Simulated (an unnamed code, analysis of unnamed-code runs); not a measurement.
# O_i (8-fold void) (−2) in a 54-atom cell of MgO (Fm-3m), part 2 of 2

Aim: the structure, spin and electronic states of O_i (8-fold void) in MgO (Fm-3m) with charge −2. The model is a cell of 54 host atoms with 1 O put in.

unnamed code; plane-wave PAW DFT, PBEsol; relaxation and single points of a defect supercell at fixed charge in a uniform background.

So far: Set-up; Geometry, PBEsol.

### Step 3. Levels and charges at this geometry

Level of this step: plane-wave PAW DFT, PBEsol; single point of a charged defect supercell on the structure relaxed with PBEsol; PAW set soft_1 (unnamed code).

The relaxed structure is kept and the sampling changed to a 2×2×2 shifted mesh. This run also reports how far each state near the gap is spread, and the spin density at the nuclei.

The sampling is now a 2×2×2 shifted mesh.

File qm2_M2.point/input.yaml:

```yaml
crystal:
  checkpoint: "../qm2_M2.relax_smeared.run"
  host: checkpoint
total_charge: -2
basis:
  ecutwfc: 420
  xc_grid: 2
hamiltonian:
  xc: pbesol
  pseudopotentials: { kind: paw, paw: { folder: soft_1 }, xc_functional: pbe }
kpoints:
  mp_grid: { grid: [2, 2, 2], shift: [0.5, 0.5, 0.5] }
magnetization:
  spin_polarized: true
  initial_magnetization: 2
  spin_locking: { lock_magnetization: hard }
scf:
  occupations: { method: fermi_dirac, width: 0.01 }
  max_iter: 80
output:
  forces: true
  eigenvalues: true
  charged_corrections:
    epsilon: 3.24
    static_epsilon: 10.37
    defect_position: [0.25, 0.25, 0.916667]
  eigenstates: { localisation: true }
  populations: true
  efg: {}
  band_densities: [{ bands: [v1, v1] }, { bands: [c1, c1] }]
  write_density: true
  write_potential: true
  volumetric_format: npy
  elf: true
checkpoint:
  read: "../qm2_M2.relax_smeared.run"
  write: "../qm2_M2.point.run"
  compress: false
  write_wavefunctions: false
  write_every: 100000
```

The run is started by

```sh
dft run input.yaml --threads 4 --pin off --max-ram 7536MiB --backend cpu --events-out ev --progress --plain --runs-dir out
```

Numbers of over 12 decimals in the logs are rounded to 6 here.

Output:

```text
[...]
Warning: the atoms were moved onto the symmetric positions of the space group found under crystal.symmetry.tolerance 1.0e-5 (fractional; [...]
Warning: crystal.symmetry: narrowed to the stabiliser of the k-point mesh — unitary ops 2 → 1; [...]
Warning: checkpoint.read: the run can stay near the saved state's solution: 5 site(s) moved relative to the saved geometry (max |Δs| = 1.293e-6 fractional); [...]
crystal.checkpoint: the structure is that of <dir>, a `relax` run, at its step 9: its result, under pbesol at a charge of -2 e; 55 atoms read, 0 with a starting moment; crystal.structure_sha256 for this input is
[...]
Crystal: 55 atoms, lattice volume = 505.423 Å³
Basis set: ecut = 420 eV, 9841 PW (Γ), exchange–correlation on 120×120×120 points (8 copies of the dense FFT grid, shifted against one another)
Bands: 276, of which v1, the nominal top of the filled ones, is band 220 counted from 1 (219 counted from 0)
Symmetry: 1 space group operations
k-points: 4 of 8 (time reversal used)
[...]
Starting moments: Σ|m| = 2 μB on 55 of 55 sites; this step starts from the density that it was given
[...]
SCF iter   8: F=-67378.381096 eV  HF=-67378.381096 eV  |F-HF|=5.88e-9  |Δ(HF+E_count)|=   3.12e-8  Δρ=9.72e-7 (↑7.27e-7 ↓9.72e-7)  dr2=1.09e-8  dr2_m=3.29e-10  M=2.000 μB ∫|m|=2.048 μB  ethr=2.27e-11  ⟨swp⟩=7.0  Hψ=11264  notcnv=0
SCF 1 converged in 8 iterations: F = -67378.381096 eV  dr2 = 1.09e-8
[...]
SCF converged after 8 iterations
[...]
Magnetization: 2.0000 μB (221.0000 up, 219.0000 down)
Absolute magnetization: 2.0481 μB (∫|ρ↑−ρ↓|, with the PAW one-centre terms)
[...]
Per-site moments (μB) at R_I (Å): [(0.00382259, 0.826678), (0.023542, 0.826629), (0.00408685, 0.826629), [... 52 left out ...]
Free energy (F): -67378.381096 eV
[...]
Internal energy: -67378.381096 eV  (E = F + TS)
E sigma→0 (E₀):  -67378.381096 eV
Fermi energy:    13.117074 (↑ 14.347915, ↓ 10.824964) eV
[...]
--- Forces (eV/Å), atoms counted from 1 ---
  atom   1  Mg     0.01974800    -0.00001952    -0.02040851
  atom   2  O     -0.00158868    -0.02815375     0.02778061
  [... 3 atoms left out ...]
  atom   6  O      0.02260660    -0.00622225     0.02278838
  atom   7  Mg     0.01205586     0.00160044     0.00011386
  [... 3 atoms left out ...]
  atom  11  Mg     0.01466396    -0.02507843     0.01455780
  atom  12  O     -0.07009326     0.07750396    -0.07171321
  [... 6 atoms left out ...]
  atom  19  Mg    -0.00764264     0.01851417    -0.00788371
  [... 4 atoms left out ...]
  atom  24  O      0.02686106    -0.02741535    -0.00180659
  atom  25  Mg    -0.00104475     0.00162466    -0.00128476
  [... 3 atoms left out ...]
  atom  29  Mg    -0.00044421     0.00124437     0.01216938
  [... 25 atoms left out ...]
  atom  55  O      0.07063080    -0.07696439     0.07100483
  max |Σ_I F_I| component: 3.55e-5 eV/Å
--- PAW observables at the nuclei: V_zz in 10²¹ V/m², potentials from the cell's mean, atoms counted from 1 ---
  [... 2 lines on atoms farther from the defect left out ...]
  atom   2  O  V_zz =    -3.910080   η = 0.1804   by run symmetry: allowed
            electrostatic potential = -624.475339 V   contact ρ = 2145.713965 e/Å³   contact ρ_s (e/Å³): all electrons +0.620373, valence +0.642939
  [... 6 lines on atoms farther from the defect left out ...]
  atom   6  O  V_zz =    -3.837640   η = 0.1609   by run symmetry: allowed
[...]
atom   7  Mg V_zz =    -3.302087   η = 0.0397   by run symmetry: allowed
[...]
atom  11  Mg V_zz =    -0.367323   η = 0.3395   by run symmetry: allowed
[...]
atom  12  O  V_zz =    +9.879970   η = 0.0078   by run symmetry: allowed
[...]
atom  19  Mg V_zz =    +0.337316   η = 0.0780   by run symmetry: allowed
[...]
atom  24  O  V_zz =    -3.906201   η = 0.1801   by run symmetry: allowed
[...]
atom  25  Mg V_zz =    -3.288073   η = 0.0478   by run symmetry: allowed
[...]
atom  29  Mg V_zz =    -3.299368   η = 0.0401   by run symmetry: allowed
[...]
atom  55  O  V_zz =   +10.003149   η = 0.0076   by run symmetry: allowed
[...]
--- Charged-cell corrections in eV (Makov–Payne, q = -2.000 e, ε = 3.240 of the electrons, 10.370 with the ions) ---
[...]
E_corr1          = +3.222983  (monopole, q²α_M/2εL)
  F Makov-Payne    = n/a  (the rows are of the electrons' constant alone; dft place-levels tells what screens the charge)
[...]
--- Band table (eV; the first three rows and the last of 8) ---
[...]
[... further k-points left out ...]
--- Löwdin populations: 55 sites ---
  site symbol       q [e]    m [muB]
     0     Mg      8.4886     0.0165
     1      O      7.3935     0.0274
  [... 3 atoms left out ...]
     5      O      7.3936     0.0275
     6     Mg      8.4784     0.0134
  [... 3 atoms left out ...]
    10     Mg      8.4958     0.0209
    11      O      7.1430     0.4671
  [... 6 atoms left out ...]
    18     Mg      8.4903     0.0151
  [... 4 atoms left out ...]
    23      O      7.3936     0.0273
    24     Mg      8.4783     0.0134
  [... 3 atoms left out ...]
    28     Mg      8.4784     0.0134
  [... 25 atoms left out ...]
    54      O      7.1428     0.4676
  spilling = 0.009462 (of n_electrons = 440.000000)
--- Band densities, each state counted as filled ---
  window                                       electrons  max residual (eV)  cut levels
  bands: [v1, v1]                    1.000000 + 1.000000             3.0e-4           0
  bands: [c1, c1]                    1.000000 + 1.000000             1.6e-4           0
```

Run time: 78 s. Hardware: 4 threads of Arm Neoverse V2, shared host; peak memory 2.9 GiB.

Under PBEsol at a 2×2×2 shifted mesh the largest force component on this structure is 0.08 eV/Å.

From eigenstates.tsv, first k-point; energies on the run's zero. The participation number counts the atoms that a state is spread over, of 55; bands count from 0.

| spin | band | energy (eV) | occupation | participation | largest share on | share |
| --- | --- | --- | --- | --- | --- | --- |
| down | 213 | 7.866 | 1.00 | 26.9 | O40 | 0.06 |
| down | 214 | 8.047 | 1.00 | 16.8 | O12 | 0.12 |
| down | 215 | 8.352 | 1.00 | 10.4 | O12 | 0.16 |
| down | 216 | 8.617 | 1.00 | 8.0 | O16 | 0.16 |
| down | 217 | 8.908 | 1.00 | 4.2 | O55 | 0.35 |
| down | 218 | 9.149 | 1.00 | 4.9 | O55 | 0.28 |
| down | 219 | 12.310 | 0.00 | 3.1 | O12 | 0.40 |
| down | 220 | 13.187 | 0.00 | 52.9 | O26 | 0.02 |
| down | 221 | 15.040 | 0.00 | 52.1 | O26 | 0.03 |
| down | 222 | 15.658 | 0.00 | 46.7 | O28 | 0.04 |
| down | 223 | 15.687 | 0.00 | 45.8 | O20 | 0.05 |
| up | 215 | 8.182 | 1.00 | 12.3 | O12 | 0.13 |
| up | 216 | 8.485 | 1.00 | 7.8 | O16 | 0.17 |
| up | 217 | 8.617 | 1.00 | 4.6 | O55 | 0.35 |
| up | 218 | 8.893 | 1.00 | 5.3 | O55 | 0.26 |
| up | 219 | 10.982 | 1.00 | 3.2 | O55 | 0.39 |
| up | 220 | 13.104 | 1.00 | 52.7 | O26 | 0.03 |
| up | 221 | 14.961 | 0.00 | 52.0 | O26 | 0.03 |
| up | 222 | 15.573 | 0.00 | 46.4 | O28 | 0.04 |
| up | 223 | 15.601 | 0.00 | 45.8 | O52 | 0.05 |
| up | 224 | 15.670 | 0.00 | 50.1 | O8 | 0.03 |
| up | 225 | 15.746 | 0.00 | 48.3 | O28 | 0.04 |

Under PBEsol at the first k-point of a 2×2×2 shifted mesh, the highest filled state is spin up, spread over 53 of 55 atoms, and the lowest empty one, 0.79 eV below it, is spin down, spread over 3 of 55 atoms.

Löwdin populations of the atoms near the centre, and their excess over far atoms of the same element, which can also hold differences between inequivalent host sites (the log counts sites from 0):

| atom | distance from the centre (Å) | electrons | excess |
| --- | --- | --- | --- |
| O55 | 0.85 | 7.143 | -0.253 |
| Mg19 | 1.76 | 8.490 | -0.006 |
| Mg7 | 1.89 | 8.478 | -0.017 |
| Mg29 | 1.90 | 8.478 | -0.017 |
| Mg25 | 1.90 | 8.478 | -0.017 |
| O6 | 1.97 | 7.394 | -0.002 |
| O2 | 1.97 | 7.394 | -0.002 |
| O24 | 1.98 | 7.394 | -0.002 |

The largest moments in the atoms' spheres: O55 0.40, O12 0.40, O6 0.02, O18 0.02, O2 0.02, O24 0.02 μB.

Isotropic hyperfine couplings from the contact spin densities (Fermi contact term with core polarisation, no dipolar part), the largest:

| atom | isotope | distance from the centre (Å) | contact spin density (e/Å³) | A (MHz) |
| --- | --- | --- | --- | --- |
| O12 | 17O | 2.72 | 1.26 | -56.8 |
| O55 | 17O | 0.85 | 1.25 | -55.9 |
| O26 | 17O | 5.46 | 1.15 | -51.9 |
| O46 | 17O | 5.46 | 1.15 | -51.8 |
| O50 | 17O | 5.47 | 1.00 | -45.1 |
| O34 | 17O | 5.47 | 1.00 | -45.1 |
| O52 | 17O | 5.47 | 1.00 | -45.1 |
| O38 | 17O | 3.52 | 1.00 | -45.0 |
| O22 | 17O | 3.53 | 1.00 | -45.0 |
| O20 | 17O | 3.53 | 1.00 | -45.0 |

Spin density in the bc plane at fractional x = 0.250, through the centre, with atoms of O within 0.45 Å of it.

Ten even steps from '_' (0.00 e/Å³) to '@' (0.48 e/Å³), each cell a mean:
```
____________....__________________________________
____________::++::________________________________
____________::##@@--::____________________________
______________::====**..__________________________
____________________--..__________________________
__________________________________________________
__________________________________________________
__________________________________________________
__________________________________________________
__________________________________________________
__________________________________________________
__________________________________________________
__________________________________________________
__________________________________________________
__________________________________________________
__________________________________________________
__________________________________________________
__________________________________________________
__________________________________________________
__________________________________________________
__________________________________________________
__________________________________________________
__________________________________________________
__________________________________________________
```
Columns run along b (8.9 Å), rows up along c (8.9 Å). Atoms in or near the plane, at fractional coordinates: O at (0.37, 0.88).

Electrostatic potential energy in the bc plane at fractional x = 0.250, through the centre, with atoms of O within 0.45 Å of it. With pseudopotentials it is smooth inside the atoms' cores, unlike the true potential.

Ten even steps from '_' (-19 eV) to '@' (12 eV), each cell a mean:
```
**--==##@@@@@@%%######%%@@@@@@@@##++==**%%@@@@@@%%
%%####%%@@@@@@--..==%%@@@@@@@@@@@@%%##%%%%@@@@@@@@
@@@@%%@@@@@@@@::____==@@@@@@@@@@@@@@@@%%%%@@@@@@@@
@@%%++**@@@@@@**____..%%@@@@@@@@@@@@@@++--**@@@@@@
%%%%++--**@@@@%%**::--%%@@@@@@@@%%@@@@##::--%%%%%%
++##%%**##@@%%######%%@@@@@@@@%%####%%@@##**%%##++
__::##%%@@@@%%**--==##@@@@@@@@%%++--++%%@@@@@@##--
____++%%@@@@%%**--..++%%@@@@@@%%**----**%%@@@@%%++
**==**%%@@@@@@%%**++**%%@@@@@@@@%%**++**%%@@@@@@%%
%%%%%%%%@@@@@@@@%%%%%%%%@@@@@@@@@@@@%%%%%%@@@@@@@@
@@@@%%%%@@@@@@@@@@@@%%%%@@@@@@@@@@@@@@@@@@@@@@@@@@
@@@@**==##@@@@@@@@@@##==**@@@@@@@@@@@@****%%@@@@@@
%%%%**::--%%%%%%%%%%%%----##@@%%%%%%@@++..==%%%%%%
++##%%**++%%%%**==**%%##++##%%##++++##%%====####++
__::##%%@@@@%%++__..++%%@@@@%%**::__--##%%%%%%##--
____++%%@@@@@@**::__--##@@@@@@%%==__..**%%@@@@%%++
**==**%%@@@@@@%%**====##%%@@@@@@##++==**%%@@@@@@%%
%%%%%%%%@@@@@@@@%%%%##%%@@@@@@@@@@%%##%%%%@@@@@@@@
@@%%####@@@@@@@@@@@@%%%%@@@@@@@@@@@@%%%%@@@@@@@@@@
@@%%++==##@@@@@@@@@@##==**@@@@@@@@@@%%++++%%@@@@@@
%%%%##==**@@%%%%##%%%%----##@@%%%%%%%%++::**@@%%%%
==**%%%%%%@@%%**++**%%##**##%%##++++##%%**##%%%%**
__..**%%@@@@%%**::::**%%@@@@%%**::__--##@@@@@@%%==
____--##@@@@@@%%++::++%%@@@@@@%%==__..**%%@@@@%%**
```
Columns run along b (8.9 Å; values clipped at the 3rd and 97th percentile), rows up along c (8.9 Å). Atoms in or near the plane, at fractional coordinates: O at (0.37, 0.88).

ELF of down spins in the bc plane at fractional x = 0.250, through the centre, with atoms of O within 0.45 Å of it. It is the smooth field of the valence electrons, not physical close to the nuclei.

Ten even steps from '_' (0.03) to '@' (0.86), each cell a mean:
```
____________--****--______________________________
::::::..__..==##@@@@**::__________::------..______
++####**--__==####%%%%==....____..==##%%%%++::__..
==%%@@@@##::::##@@%%%%++::::--..__--##@@@@%%++..__
::##@@@@@@++..--%%@@@@**::--**==....++@@@@@@##--__
__::##@@@@##::__::++##++::==##++..__..**@@@@%%--__
....::**##**::______..::..--**++::____..**####::__
....__..--==..____..______..--==::..____..----..__
______________________________..__________________
::::--::..______..::----::__________......________
==##%%##++::____::**%%%%**--______--**##**==..____
--##@@@@%%**..__::**@@@@%%##--____==%%@@@@##==..__
..**@@@@@@%%--____==%%@@@@%%++____::##@@@@@@##::__
__..**@@@@%%==______==%%@@%%**______--%%@@@@%%--__
......++####--__....__==####++__....__::##%%##--__
....____--==::__..::____::----____::..__::++++::__
____________________________________________..____
--====--::______..::----::______..::--::::________
++%%%%%%**::____::**%%%%**--____..++##%%##==..__..
==%%@@@@%%++..__::**@@@@%%##--__..++%%@@@@##==____
..**%%@@@@##::____==%%@@@@%%++____::##@@@@@@**::__
__..++%%%%**::______==%%@@%%**______::##@@@@##::__
::....==++--..__....__==####++__....__::**##**::__
..::..__..__........____::----____::..__..----..__
```
Columns run along b (8.9 Å), rows up along c (8.9 Å). Atoms in or near the plane, at fractional coordinates: O at (0.37, 0.88).

From the caveats of place-levels on the PBEsol run of this state at a 2×2×2 shifted mesh, each cut to its opening words:

- charge −2 (2 μB): it parts from the run at its places by a charge that spreads by about 2.3 Å along one vector (1.3 Å or more is wide), by its potential at epsilon 3.24, taken [...]
- charge −2 (2 μB): its alignment with the host at atomic sites is doubtful: a part of the defect, O at [0.1268, 0.6228, 0.7919], stands 2.72 Å off the defect's place or the [...]
- charge −2 (2 μB): its alignment with the host at atomic sites is doubtful: the mean over the far sites moves by +0.1796 eV from their farther parts to their nearer, more than [...]
- charge −2 (2 μB): its displacements don't fall off away from the defect: farther atoms stand 0.039 Å off the host's places
- charge −2 (2 μB): its moments are held at its close (magnetization.spin_locking), by a field of 0.914 eV a Bohr magneton, and its energy and levels are of the state that this [...]

### Step 4. What came out

```
charge                                                                 : −2
total moment                                                           : 2.00 μB, locked in the input
energy over the lowest state of this charge, uncorrected               : 2.55 eV
energy gained in the first finished relaxation of this state as set up : 7.02 eV, from the start as set up
largest displacement from the places given at the start                : 0.90 Å
neighbours of O55                                                      : Mg 1.85, Mg 1.85, Mg 1.85, O 1.88, O 2.42, O 2.42, O 2.42 Å
highest filled state at the first k-point                              : spin up, spread over 53 of 55 atoms
lowest empty state at the first k-point                                : 0.79 eV below it, spin down, spread over 3 of 55 atoms
largest moment in an atom's sphere                                     : 0.40 μB on O55; 1 other comes within a tenth of that
largest contact hyperfine coupling                                     : -57 MHz (17O, O12)
```

At charge −2 the cell relaxes by 7.02 eV from its start (a figure that depends in part on that start) in its first finished relaxation; after the last one (PBEsol) atoms stand up to 0.90 Å from the places given at the start; at the first k-point the highest filled state is spread over 53 of 55 atoms and the lowest empty one lies 0.79 eV below it. place-levels (PBEsol) holds charge −2 at 0 μB (lowest) and 2 μB (2.19 eV over the lowest). Another run of this charge, with another spin or start, lies 2.55 eV lower under PBEsol at a 2×2×2 shifted mesh, so this is not the ground state. The energy fell by 7.024 eV from the randomly displaced start; against the sites as typed, O12 ends farthest off, by 0.90 Å, once the mean shift is taken out. O55 ends 0.85 Å from where it was put, so the defect's name tells the start alone. Keep in mind: the images are only 8.9 Å apart; PBEsol makes the gap too small and tends to spread out bound carriers.

[Logs are printed without paths, hosts, clocks, repeated set-up lines and the standing remarks that a program may print on its own settings, such as how far it seeks lower states.]

[Hosts, paths, dates, database ids (printed as entryN), source tags and the programs' standing remarks are cut or masked in the printed files.]

[A defect's name tells the site on which it was built; relaxed atoms can leave that site.]

[For some hosts the program warned that the k-mesh of the response run may be too coarse for force constants and the static dielectric constant; such warnings are not shown here.]
